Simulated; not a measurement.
# Dielectric function and optical constants of TiS2

What colour and refractive index does TiS2 have at this level of theory? The cell comes from an older database entry, whose edges can differ from later determinations, mostly by under a per cent.

Calculated with an electronic-structure code; DFT, PBE, plane-wave PAW, default files, scalar-relativistic, independent-particle optical response without local fields.

The database entry behind the starting cell is an old determination (1949), so it need not match the best structure at ambient conditions.

### 1. The structure

The structure is trigonal, space group P-3m1 (No. 164). The conventional cell has a = 3.412 Å, b = 3.412 Å, c = 5.695 Å, α = 90.00°, β = 90.00°, γ = 120.00°. Nearest to Ti lie 6 S at 2.43 Å. S has 3 Ti at 2.43 Å nearest. Farther neighbours and most contacts between anions are not listed.

### 2. Ground state and bands

The self-consistent density comes first; it also tells whether there is a gap, which decides the occupations and the need for a Drude term.

This step: DFT, PBE, plane-wave PAW, default files, scalar-relativistic, ground state.

input.yaml

```yaml
crystal:
  lattice:
    - [3.412, 0.0, 0.0]
    - [-1.706, 2.9548786777, 0.0]
    - [0.0, 0.0, 5.695]
  atoms:
    - { symbol: Ti, position: [0.0, 0.0, 0.0] }
    - { symbol: S, position: [0.6666666667, 0.3333333333, 0.75] }
    - { symbol: S, position: [0.3333333333, 0.6666666667, 0.25] }
kpoints:
  mp_grid: { grid: [8, 8, 4] }
  band_path:
    path:
      - [[0.0, 0.0, 0.0], [0.5, 0.0, 0.0], [0.33333333, 0.33333333, 0.0], [0.0, 0.0, 0.0], [0.0, 0.0, 0.5], [0.5, 0.0, 0.5], [0.33333333, 0.33333333, 0.5], [0.0, 0.0, 0.5]]
      - [[0.5, 0.0, 0.5], [0.5, 0.0, 0.0]]
      - [[0.33333333, 0.33333333, 0.0], [0.33333333, 0.33333333, 0.5]]
    npoints: 6
scf:
  occupations: { method: fermi_dirac, width: 0.05 }
  n_extra_bands: 7
hamiltonian:
  xc: pbe
  pseudopotentials: { kind: paw }
output:
  forces: true
  stress: true
  populations: true
  write_bands: true
  write_density: true
  write_potential: true
  elf: true
  volumetric_format: npy
```

Run with:

```console
$ dft run input.yaml --threads 4 --pin off --max-ram 8192MiB --backend cpu --events-out ev --progress --plain --runs-dir out
```

Numbers of over 12 decimals in the logs are rounded to 6 here.

The program printed:

```text
scf.n_extra_bands = 7 over 12 filled bands (N_el = 24.0): the run solves 19 bands
Engine: dft, x86_64-unknown-linux-gnu
Pseudopotentials: kind: paw
Pseudopotential: Ti, paw, valence charge 12, recommended cutoff 420 eV (normal), Ti.paw
Pseudopotential: S, paw, valence charge 6, recommended cutoff 420 eV (normal), S.paw
Functional definition: PBE
  parameter kappa = 0.804
  parameter beta = 0.066725
  exchange = pbe_x(kappa = kappa, mu = beta*pi^2/3)
  correlation = pbe_c(beta = beta)
Crystal: 3 atoms, lattice volume = 57.417 Å³
Basis set: ecut = 420 eV, 1123 PW (Γ), exchange–correlation on 48×48×80 points (8 copies of the dense FFT grid, shifted against one another)
Bands: 19, of which v1, the nominal top of the filled ones, is band 12 counted from 1 (11 counted from 0)
Symmetry: 12 space group operations
Space group: P-3m1 (ITA 164), of the structure as read, at distance tolerance 3.9e-5 Å
k-points: 35 of 256
Non-local potential: Ti, projectors of the file, l = 0: 3, l = 1: 2, l = 2: 3, l = 3: 1
Non-local potential: S, projectors of the file, l = 0: 2, l = 1: 2, l = 2: 2
PAW form: soft (Blöchl's): semilocal exchange-correlation on the pseudo side does not see the compensation charge
PAW one-centre angular grid: Ti, 590 points (default); XC on 64 Gauss nodes
PAW one-centre angular grid: S, 110 points (default); XC on 64 Gauss nodes
Initial density: superposition of atomic densities (neutral atoms: chi_scale 0, normalization atom), corrected by the library's trained network
Initial wavefunctions: pseudopotential atomic-orbital guess
Functional: x = pbe(κ = 0.804, μ = 0.219515), c = pbe(β = 0.066725)
SCF iter   1: F=—  HF=-4307.663327 eV  |F-HF|=—  |Δ(HF+E_count)|=         —  Δρ=3.61e-3  dr2=1.34e-2  ethr=1.77e-3  ⟨swp⟩=5.2  Hψ=3523  notcnv=0
preconditioner: auto → Kerker (q_TF=auto, 2.359 Å⁻¹)  [metal: Δε(μ)=0.077 eV  Ē_g=8.929 eV  σ=0.050 eV  W_gap=0.37  n_scr=10 (ndim 8)  ℏωp=19.6 eV  f_vac=0.009  D(μ)=0.59/eV (n_scr^D=2)]
SCF iter   2: F=—  HF=-4307.662089 eV  |F-HF|=—  |Δ(HF+E_count)|=   1.24e-3  Δρ=1.97e-3  dr2=4.20e-3  ethr=5.59e-5  ⟨swp⟩=1.0  Hψ=945  notcnv=0  defer=5
SCF iter   3: F=—  HF=-4307.661905 eV  |F-HF|=—  |Δ(HF+E_count)|=   1.84e-4  Δρ=2.18e-4  dr2=1.00e-4  ethr=1.75e-5  ⟨swp⟩=1.0  Hψ=612  notcnv=0  defer=5
SCF iter   4: F=—  HF=-4307.661927 eV  |F-HF|=—  |Δ(HF+E_count)|=   2.16e-5  Δρ=6.37e-5  dr2=4.82e-6  ethr=4.17e-7  ⟨swp⟩=2.3  Hψ=820  notcnv=0  defer=5
SCF iter   5: F=—  HF=-4307.661927 eV  |F-HF|=—  |Δ(HF+E_count)|=   5.45e-7  Δρ=2.35e-5  dr2=8.53e-7  ethr=2.01e-8  ⟨swp⟩=2.5  Hψ=851  notcnv=0  defer=5
SCF iter   6: F=-4307.661928 eV  HF=-4307.661928 eV  |F-HF|=1.77e-8  |Δ(HF+E_count)|=   1.96e-7  Δρ=7.60e-6  dr2=4.93e-8  ethr=4.17e-10  ⟨swp⟩=10.3  Hψ=4319  notcnv=0
SCF 1 converged in 6 iterations: F = -4307.661928 eV  dr2 = 4.93e-8
  greatest PAW one-centre occupation: 0.999 electrons in one spin orbital (limit 2), on the Ti atom at site 0 (counted from 0), in its partial waves of l = 0
NSCF: frozen V_eff on 57 k-points
SCF converged after 6 iterations
Free energy (F): -4307.661928 eV
Harris-Foulkes:  -4307.661928 eV  (|F-HF|=1.77e-8)
Internal energy: -4307.655968 eV  (E = F + TS)
E sigma→0 (E₀):  -4307.658948 eV
Entropy (-TS):   -0.005960 eV (-1.987 meV/atom)
Fermi energy:    7.810357 eV
--- Per-component energies (eV) ---
  E_band       = -214.788735
  E_kinetic    = 485.015243
  E_local      = -1567.962266  (includes V_loc(G=0)·N_el)
  E_nonlocal   = 62.735111
  E_hartree    = 640.810678
  E_xc         = -292.376935
  E_vxc        = -297.716788  (∫ρ·V_xc dr)
  E_paw        = -2246.776466  (= ΣΔE_a)
  E_vpaw       = -178.484207  (= ΣTr[D̂ρ^β])
  E_aug_tail   = 0.000133  (compensation charges beyond the density's cutoff)
  E_ewald      = -1389.101467
  E_smearing   = -0.005960  (= −TS)
  E_closure    = -0.000000  (closes the sum)
  Σ components = -4307.661928   (vs F -4307.661928, Δ=0.00e0)
--- Forces (eV/Å), atoms counted from 1 ---
  atom   1  Ti    -0.00000000     0.00000000     0.00000000
  atom   2  S      0.00000000    -0.00000000     0.13252984
  atom   3  S     -0.00000000     0.00000000    -0.13252984
  max |Σ_I F_I| component: 1.85e-17 eV/Å
--- Stress (GPa, compression-positive) ---
        0.066825       0.000000       0.000000
        0.000000       0.066825      -0.000000
        0.000000      -0.000000       1.077568
  P = ⅓ Tr σ = 0.4037 GPa (4.037 kbar)
--- Band table (eV; the first three rows and the last of 35) ---
  k-point 0: bands = [... 8 lower, 5.0298, 7.7741, 7.8693, 7.8693, 8.2927, 8.2927, 8.7082, 11.2385, ... 3 higher]
  k-point 1: bands = [... 8 lower, 5.0518, 6.6216, 7.7789, 7.7789, 8.2845, 8.2845, 9.1312, 11.3871, ... 3 higher]
  k-point 2: bands = [... 8 lower, 5.0745, 5.3624, 7.6933, 7.6933, 8.2749, 8.2749, 9.2954, 11.5369, ... 3 higher]
  k-point 34: bands = [... 8 lower, 4.3591, 4.7961, 5.5312, 5.8084, 8.7707, 9.3424, 9.3522, 11.1020, ... 3 higher]
--- Löwdin populations: 3 sites ---
  site symbol       q [e]
     0     Ti     11.2189
     1      S      6.3141
     2      S      6.3141
  spilling = 0.006369 (of n_electrons = 24.000000)
```

Elapsed: 1.5 s, on 4 threads of Intel Xeon 6975P-C (Granite Rapids), shared host; peak memory 0.43 GiB; 2.7 s of CPU time.

The column dr2 measures how far the density is from self-consistency, as an energy; F and HF (Harris–Foulkes) agree once it is small.

Read-outs, printed or worked out from the files:

- free energy: -4307.6619 eV
- Fermi energy: 7.810 eV
- electrons: 24
- symmetry operations: 12
- pressure: 0.4037 GPa
- volume: 57.42 Å³
- gap on the path: 0 eV

There are states at the Fermi level within the smearing, so the occupations stay smeared and the carriers get a Drude term. The cell is left with a pressure of 0.4 GPa and forces up to 0.13 eV/Å, as it stands unrelaxed at this level.

The electronic bands at the labelled points (eV, zero at the Fermi level; # counts the bands kept):

```csv
point,#5,#6,#7,#8,#9,#10,#11,#12
Γ,-2.78,-0.04,0.06,0.06,0.48,0.48,0.90,3.43
halfway,-2.91,-2.61,-1.24,-0.80,0.44,1.43,1.59,3.35
M,-2.91,-2.65,-2.64,-1.59,0.21,1.51,1.91,3.66
halfway,-2.97,-2.87,-2.61,-2.27,0.90,1.57,1.82,3.13
K,-4.10,-2.64,-2.64,-2.35,1.14,1.77,1.77,2.94
halfway,-3.29,-2.62,-2.01,-0.92,0.70,1.52,1.73,2.82
Γ,-2.78,-0.04,0.06,0.06,0.48,0.48,0.90,3.43
halfway,-2.76,-1.19,-0.03,-0.03,0.47,0.47,1.32,3.58
A,-2.74,-2.45,-0.12,-0.12,0.46,0.46,1.49,3.73
halfway,-2.63,-2.63,-1.35,-1.21,0.42,1.51,1.94,2.88
L,-2.82,-2.81,-1.26,-1.26,-0.06,1.50,1.88,3.33
halfway,-2.95,-2.94,-2.17,-1.66,0.59,1.57,1.71,3.13
H,-3.83,-3.03,-2.21,-2.21,1.16,1.46,1.46,3.62
halfway,-2.74,-2.36,-2.07,-1.33,0.89,1.20,1.97,2.98
A,-2.74,-2.45,-0.12,-0.12,0.46,0.46,1.49,3.73
jump to L,-2.82,-2.81,-1.26,-1.26,-0.06,1.50,1.88,3.33
halfway,-2.90,-2.74,-1.89,-1.42,0.12,1.51,1.90,3.56
M,-2.91,-2.65,-2.64,-1.59,0.21,1.51,1.91,3.66
jump to K,-4.10,-2.64,-2.64,-2.35,1.14,1.77,1.77,2.94
halfway,-4.11,-2.64,-2.41,-2.41,1.15,1.59,1.59,3.27
H,-3.83,-3.03,-2.21,-2.21,1.16,1.46,1.46,3.62
```

Valence density in the ac plane at fractional y = 0.000, with atoms of Ti within 0.2 Å of it. It is the smooth field of the valence electrons, not physical close to the nuclei.

Values in units of 1e0 e/Å³, 23 rows by 14 columns, each cell a mean:
```
9.0 7.5 4.2 1.2 0.3 0.2 0.2 0.2 0.2 0.2 0.4 1.8 4.9 8.0
5.6 4.4 2.3 0.7 0.3 0.2 0.2 0.2 0.2 0.2 0.3 1.0 2.7 4.8
1.9 1.5 0.8 0.4 0.3 0.3 0.3 0.3 0.3 0.3 0.3 0.5 0.9 1.6
0.4 0.4 0.3 0.3 0.3 0.4 0.4 0.4 0.4 0.3 0.3 0.3 0.3 0.4
0.1 0.1 0.2 0.2 0.3 0.4 0.5 0.5 0.5 0.4 0.3 0.2 0.2 0.1
0.1 0.1 0.1 0.2 0.3 0.4 0.5 0.5 0.4 0.4 0.3 0.2 0.1 0.1
0.1 0.1 0.1 0.2 0.2 0.3 0.4 0.4 0.4 0.3 0.2 0.1 0.1 0.1
0.0 0.1 0.1 0.1 0.2 0.2 0.3 0.3 0.3 0.2 0.2 0.1 0.1 0.1
0.0 0.0 0.0 0.1 0.1 0.1 0.2 0.2 0.2 0.1 0.1 0.1 0.0 0.0
0.0 0.0 0.0 0.0 0.1 0.1 0.1 0.1 0.1 0.1 0.1 0.0 0.0 0.0
0.0 0.0 0.0 0.0 0.0 0.1 0.1 0.1 0.1 0.1 0.0 0.0 0.0 0.0
0.0 0.0 0.0 0.0 0.0 0.1 0.1 0.1 0.1 0.1 0.0 0.0 0.0 0.0
0.0 0.0 0.0 0.0 0.1 0.1 0.1 0.1 0.1 0.1 0.1 0.0 0.0 0.0
0.0 0.0 0.0 0.1 0.1 0.1 0.2 0.2 0.2 0.1 0.1 0.1 0.0 0.0
0.0 0.0 0.1 0.1 0.2 0.2 0.3 0.3 0.2 0.2 0.1 0.1 0.1 0.0
0.1 0.1 0.1 0.1 0.2 0.3 0.4 0.4 0.4 0.3 0.2 0.1 0.1 0.1
0.1 0.1 0.1 0.2 0.3 0.4 0.5 0.5 0.4 0.4 0.3 0.2 0.1 0.1
0.1 0.1 0.2 0.2 0.3 0.4 0.5 0.5 0.5 0.4 0.3 0.2 0.2 0.1
0.3 0.2 0.2 0.3 0.3 0.4 0.4 0.4 0.4 0.4 0.3 0.2 0.2 0.2
1.4 1.1 0.6 0.4 0.3 0.3 0.3 0.3 0.3 0.3 0.3 0.4 0.7 1.2
4.8 3.8 1.9 0.6 0.3 0.2 0.2 0.2 0.2 0.2 0.3 0.9 2.3 4.1
8.5 7.1 3.9 1.1 0.3 0.2 0.2 0.2 0.2 0.2 0.4 1.6 4.5 7.5
9.9 8.6 5.1 1.5 0.3 0.2 0.2 0.2 0.2 0.2 0.5 2.2 5.8 9.1
```
Atoms in or near the plane, at fractional coordinates: Ti at (0.00, 0.00).

Electrostatic potential energy in the ac plane at fractional y = 0.000, with atoms of Ti within 0.2 Å of it. With pseudopotentials it is smooth inside the atoms' cores, unlike the true potential.

Ten even steps from '_' (-31 eV) to '@' (13 eV), each cell a mean:
```
______--**%%%%@@%%%%**::____
____::==##%%%%@@%%%%##==..__
::--==**%%%%%%%%%%%%##**==::
++**##%%%%%%%%%%%%%%%%####**
%%%%%%%%%%%%%%##%%%%%%%%%%%%
@@@@@@@@%%%%%%##%%%%@@@@@@@@
@@@@@@@@@@%%%%%%%%%%@@@@@@@@
@@@@@@@@@@@@%%%%%%@@@@@@@@@@
@@@@@@@@@@@@@@@@@@@@@@@@@@@@
@@@@@@@@@@@@@@@@@@@@@@@@@@@@
@@@@@@@@@@@@@@@@@@@@@@@@@@@@
@@@@@@@@@@@@@@@@@@@@@@@@@@@@
@@@@@@@@@@@@@@@@@@@@@@@@@@@@
@@@@@@@@@@@@@@@@@@@@@@@@@@@@
@@@@@@@@@@@@@@%%@@@@@@@@@@@@
@@@@@@@@@@%%%%%%%%%%@@@@@@@@
@@@@@@@@%%%%%%##%%%%@@@@@@@@
%%%%%%%%%%%%%%##%%%%%%%%%%%%
**####%%%%%%%%%%%%%%%%%%##**
::--++##%%%%%%%%%%%%%%**==--
__..::++##%%%%@@%%%%##==::__
____..--**%%%%@@%%%%**::____
______::**%%%%@@%%%%++::____
```
Atoms in or near the plane, at fractional coordinates: Ti at (0.00, 0.00).

(Part 1 of 2 ends here.)

[Logs are printed without paths, hosts, clocks, repeated set-up lines and the standing remarks that a program may print on its own settings, such as how far it seeks lower states.]

[Hosts, paths, dates, database ids (printed as entryN), source tags and the programs' standing remarks are cut or masked in the printed files.]
